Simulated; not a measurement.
The system is EuAs2Rh2, space group I4/mmm.

It takes space group I4/mmm (No. 139, tetragonal). Conventional cell: a = 4.017 Å, b = 4.017 Å, c = 11.927 Å, α = 90.00°, β = 90.00°, γ = 90.00°. Nearest to Eu lie 8 As at 3.25 Å and 8 Rh at 3.60 Å. As has 4 Rh at 2.45 Å and 1 As at 3.16 Å and 4 Eu at 3.25 Å nearest. Nearest to Rh lie 4 As at 2.45 Å and 4 Rh at 2.84 Å and 4 Eu at 3.60 Å. Farther neighbours are not listed.

```cif
data_structure
_symmetry_space_group_name_H-M 'P 1'
_symmetry_Int_Tables_number 1
_cell_length_a 6.6056
_cell_length_b 6.6056
_cell_length_c 6.6056
_cell_angle_alpha 144.592
_cell_angle_beta 144.592
_cell_angle_gamma 50.942
_cell_volume 96.25
loop_
_atom_site_label
_atom_site_type_symbol
_atom_site_fract_x
_atom_site_fract_y
_atom_site_fract_z
_atom_site_occupancy
Eu1 Eu 0.00000 0.00000 0.00000 1
As2 As 0.63255 0.63255 0.00000 1
As3 As 0.36745 0.36745 0.00000 1
Rh4 Rh 0.75000 0.25000 0.50000 1
Rh5 Rh 0.25000 0.75000 0.50000 1
```

Method: PBEsol with U = 6 eV on Eu f; plane-wave spin-polarised DFT, collinear, default PAW files, self-consistent single point. Run with cutoff 420 eV, 14×14×14 k-mesh, Fermi-Dirac occupations, smearing width 0.1 eV, search for lower states off, initial order ferro +, supercell matrix ([1, 0, 0], [0, 1, 0], [0, 0, 1]), start orbitals atoms, PAW set soft 2, starting moments 7 0 0 0 0 μB. The run is spin-polarised. Functional: PBEsol with U = 6 eV on Eu f. The cell is a computed entry of a database, at its computed volume; whether it is the phase that this substance takes at low temperature was not checked, so the results belong to this structure alone. The program's own search for lower states was off in the run that this rests on. The 4f shell is half filled, so it carries no orbital moment to first order.

**Question.** Give the site moment at this level of theory.

By Hund's rule a half-filled 4f shell holds seven parallel spins, so Eu carries about 7 μB. The site moments add up to 6.96 μB, near the cell's 7.17 μB; the rest lies between the atoms. Symmetry leaves 3 kinds of site among the 5 atoms, and equivalent atoms carry values of equal size. Of the site moment by atom, the largest in size is 6.94 μB, on Eu1.

Site moment by atom:

| atom | site moment (μB) |
| --- | --- |
| Eu1 | 6.94 |
| As2 | -0.01 |
| As3 | -0.01 |
| Rh4 | 0.02 |
| Rh5 | 0.02 |

Measured cost: 60 s on 4 threads of Arm Neoverse V2, shared host (SCF, PBEsol+U, spin-polarised, EuAs2Rh2, 5 atoms, k-mesh 14×14×14, cutoff 420 eV).

[Logs and program files are shortened in this print: banners, set-up blocks, solver, clock and traceback lines can be left out without a mark of their own.]

[Logs are printed without paths, hosts, clocks, repeated set-up lines and the standing remarks that a program may print on its own settings, such as how far it seeks lower states.]

[Hosts, paths, dates, database ids (printed as entryN), source tags and the programs' standing remarks are cut or masked in the printed files.]

[Where a cell is said to come from a database of computed structures, the database is the Materials Project.]
